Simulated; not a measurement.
# Collinear magnetic orders of GdFe2Si2, part 2 of 2

Aim: find out whether GdFe2Si2 carries moments, and which collinear order costs least.

Plane-wave spin-polarised DFT; first run at PBEsol with U = 6 eV on Gd f; each input names its own settings.

So far, largest site moment (μB): step 2 (order 1, typed as ferro +++) 7.07; step 3 (run 2 (ferri ++−)) 7.07; step 4 (run 3 (antiferro q=(1/2,1/2,1/2) +−+−+−)) 7.06.

In doubt: couplings from runs with rigid moments are approximate, which bears on exchange couplings and what follows from them.

### 5. Start 4: antiferro q=(0,0,1/2) +−+−+−

Level of this step: PBEsol with U = 6 eV on Gd f; plane-wave spin-polarised DFT, collinear, default PAW files, self-consistent single point.

A self-consistent run from these starting moments shows which magnetic state they lead to.

The cell is doubled to 10 atoms to hold this order.

This run holds the same structure in another cell (a 11.332 → 5.666 Å, b 9.899 → 5.666 Å, c 3.901 → 11.332 Å, α 90.0 → 139.7°, β 69.9 → 139.7°, γ 29.1 → 58.3°).

Contents of input.yaml:

```yaml
crystal:
  lattice:
    - [-1.9504315597, 1.9504315597, 4.949544915]
    - [1.9504315597, -1.9504315597, 4.949544915]
    - [3.9008631194, 3.9008631194, -9.89908983]
  atoms:
    - { symbol: Gd, position: [0.0, 0.0, 0.0], spin: 7.0 }
    - { symbol: Gd, position: [0.0, 0.0, 0.5], spin: -7.0 }
    - { symbol: Fe, position: [0.25, 0.75, 0.25], spin: 2.8 }
    - { symbol: Fe, position: [0.25, 0.75, 0.75], spin: -2.8 }
    - { symbol: Fe, position: [0.75, 0.25, 0.25], spin: 2.8 }
    - { symbol: Fe, position: [0.75, 0.25, 0.75], spin: -2.8 }
    - { symbol: Si, position: [0.36974007, 0.36974007, 0.0] }
    - { symbol: Si, position: [0.36974007, 0.36974007, 0.5] }
    - { symbol: Si, position: [0.63025993, 0.63025993, 0.0] }
    - { symbol: Si, position: [0.63025993, 0.63025993, 0.5] }
magnetization:
  spin_polarized: true
kpoints:
  mp_grid: { grid: [14, 14, 7] }
hamiltonian:
  xc: pbesol
  hubbard:
    sites: [{ species: Gd, l: f, u_eff: 6.0 }]
    projectors: ortho-atomic
scf:
  occupations: { method: fermi_dirac, width: 0.1 }
  lower_state_search: "off"
checkpoint:
  write: ground.run
  compress: false
  write_wavefunctions: false
  write_every: 100000
```

Started as:

```bash
> dft run input.yaml --threads 4 --pin off --max-ram 8192MiB --backend cpu --events-out ev --progress --plain --runs-dir out
```

Numbers of over 12 decimals in the logs are rounded to 6 here.

The program printed:

```text
[...]
Crystal: 10 atoms, lattice volume = 150.632 Å³
Basis set: ecut = 420 eV, 2967 PW (Γ), FFT grids on a1+a2+a3, a2, −a1+a2
Bands: 85, of which v1, the nominal top of the filled ones, is band 58 counted from 1 (57 counted from 0)
Symmetry: 4 space group operations
[...]
k-points: 228 of 1372 (time reversal used)
[...]
Free energy (F): -38744.289261 eV
[...]
Internal energy: -38743.967193 eV  (E = F + TS)
E sigma→0 (E₀):  -38744.128227 eV
Entropy (-TS):   -0.322068 eV (-32.207 meV/atom)
Fermi energy:    14.529360 eV
[...]
Occupation matrices written to <dir>
[key lines of the parts left out:]
SCF converged after 19 iterations
Magnetization: 0.0000 μB (58.0000 up, 58.0000 down)
```

The job ended after 77 s (4 threads of Intel Xeon 6975P-C (Granite Rapids), shared host; peak memory 4 GiB).

The run ends antiferromagnetic, with moments up to 7.07 μB, 0.478 meV an atom above the first run in free energy.

### 6. Run 5 (antiferro q=(1/2,1/2,1/2) +−+−−+)

The cell is doubled to 10 atoms to hold this order.

input.yaml, the sections that differ from step 5:

```yaml
crystal:
  lattice:
    - [-3.9008631194, 3.9008631194, 9.89908983]
    - [0.0, 0.0, 9.89908983]
    - [0.0, 3.9008631194, 0.0]
  atoms:
    - { symbol: Gd, position: [0.0, 0.0, 0.0], spin: 7.0 }
    - { symbol: Gd, position: [0.5, 0.0, 0.0], spin: -7.0 }
    - { symbol: Fe, position: [0.5, 0.75, 0.5], spin: 2.8 }
    - { symbol: Fe, position: [0.0, 0.75, 0.5], spin: -2.8 }
    - { symbol: Fe, position: [0.0, 0.25, 0.5], spin: -2.8 }
    - { symbol: Fe, position: [0.5, 0.25, 0.5], spin: 2.8 }
    - { symbol: Si, position: [0.0, 0.36974007, 0.0] }
    - { symbol: Si, position: [0.5, 0.36974007, 0.0] }
    - { symbol: Si, position: [0.0, 0.63025993, 0.0] }
    - { symbol: Si, position: [0.5, 0.63025993, 0.0] }
kpoints:
  mp_grid: { grid: [7, 14, 14] }
# magnetization, hamiltonian, scf, checkpoint: as in step 5
```

The program printed:

```text
[...]
Crystal: 10 atoms, lattice volume = 150.632 Å³
Basis set: ecut = 420 eV, 2985 PW (Γ)
Bands: 85, of which v1, the nominal top of the filled ones, is band 58 counted from 1 (57 counted from 0)
Symmetry: 8 space group operations
[...]
k-points: 256 of 1372
[...]
Starting moments: Σ|m| = 25.2 μB on 6 of 10 sites
[...]
Free energy (F): -38744.280051 eV
[...]
Internal energy: -38743.938813 eV  (E = F + TS)
E sigma→0 (E₀):  -38744.109432 eV
Entropy (-TS):   -0.341238 eV (-34.124 meV/atom)
Fermi energy:    14.509261 eV
[...]
Occupation matrices written to <dir>
[key lines of the parts left out:]
SCF converged after 22 iterations
Magnetization: 0.0000 μB (58.0000 up, 58.0000 down)
```

Wall time 57 s (4 threads); peak memory 4.6 GiB.

The run ends antiferromagnetic, with moments up to 7.06 μB; some typed moments fell under 0.15 μB, 1.40 meV an atom above the first run in free energy.

### 7. The states side by side

Lowest of the starts tried; no proof of the ground state; «order kept» is no where a typed moment turned over or fell under 0.15 μB. Ranking, by row:

```tsv
typed order	final state	order kept	energy over the lowest (meV an atom)	energy (meV a magnetic atom)	largest moment (μB)	net moment (μB a cell)	atoms
antiferro q=(1/2,1/2,1/2) +-+-+-	antiferromagnetic	yes	0	0	7.06	0	10
ferro +++	ferromagnetic	yes	1.431	2.385	7.066	7.966	5
antiferro q=(0,0,1/2) +-+-+-	antiferromagnetic	yes	1.909	3.182	7.065	0	10
ferri ++-	ferromagnetic	no	1.997	3.328	7.074	7.314	5
antiferro q=(1/2,1/2,1/2) +-+--+	antiferromagnetic	no	2.83	4.717	7.058	0	10
```

### 8. Do the couplings give these energies?

Couplings from a run on the lowest state (rigid moments), the nearest shells, then any above a tenth of the largest J:

```tsv
pair	distance (Å)	mean J (meV)	range within the shell (meV)
Gd–Gd	3.90	0.0429	0
Gd–Gd	5.52	0.0801	0
Gd–Gd	5.67	0.115	0
Gd–Gd	7.80	-0.0152	0
Gd–Gd	7.91	0.0112	0
Gd–Gd	8.72	-0.00247	0
Gd–Gd	9.64	0.00395	0
Gd–Gd	9.90	-0.0333	0
Gd–Gd	10.64	-0.0307	0
```

With E = −Σ J e·e over ordered pairs, summed pair by pair out to 11.33 Å, the orders cost (meV a magnetic atom):

```tsv
typed order	self-consistent	from the couplings
antiferro q=(1/2,1/2,1/2) +-+-+-	0.0	0.0
ferro +++	2.4	-0.8
antiferro q=(0,0,1/2) +-+-+-	3.2	-0.5
```

### 9. Outcome

| Item | Value |
| --- | --- |
| lowest state found | antiferromagnetic (typed antiferro q=(1/2,1/2,1/2) +−+−+−) |
| largest site moment in that state | 7.06 μB |
| net moment a cell in that state | 0 μB |
| next state | ferromagnetic, 2.38 meV a magnetic atom higher |

Of the runs that finished, the antiferromagnetic state from the start «antiferro q=(1/2,1/2,1/2) +−+−+−» lies lowest, with moments up to 7.06 μB, 2.4 meV a magnetic atom below the next, a ferromagnetic state. 2 of 5 starts lost or turned typed moments, so their energies belong to the state reached, not the one typed. A coupling run on the lowest state with moments reads a negative rotation (-5.4 meV a cell at q = (0.43, 0.43, 0.00) of its cell, a point of a coarse mesh), so another order, collinear or not, may lie lower; for orders in the ranking the self-consistent energies outweigh this reading. The couplings rank the orders otherwise than the self-consistent runs; why was not tested. These are free energies at a smearing of 0.1 eV; extrapolated to zero width the step to the next state is 3.52 meV a magnetic atom.

What this leaves open: Only free energies at a smearing of 0.1 eV are compared; with states at the Fermi level the differences shift at zero width. Only 5 distinct end states were reached, which is no proof of the ground state: further patterns and wavevectors are not in the ranking. The cell is a computed entry of a database, at its computed volume; whether it is the phase that this substance takes at low temperature was not checked, so the results belong to this structure alone. The program's own search for lower states was off in the run that this rests on. The 4f shell is half filled, so it carries no orbital moment to first order.

[Logs and program files are shortened in this print: banners, set-up blocks, solver, clock and traceback lines can be left out without a mark of their own.]

[Logs are printed without paths, hosts, clocks, repeated set-up lines and the standing remarks that a program may print on its own settings, such as how far it seeks lower states.]

[Hosts, paths, dates, database ids (printed as entryN), source tags and the programs' standing remarks are cut or masked in the printed files.]

[Where a cell is said to come from a database of computed structures, the database is the Materials Project.]
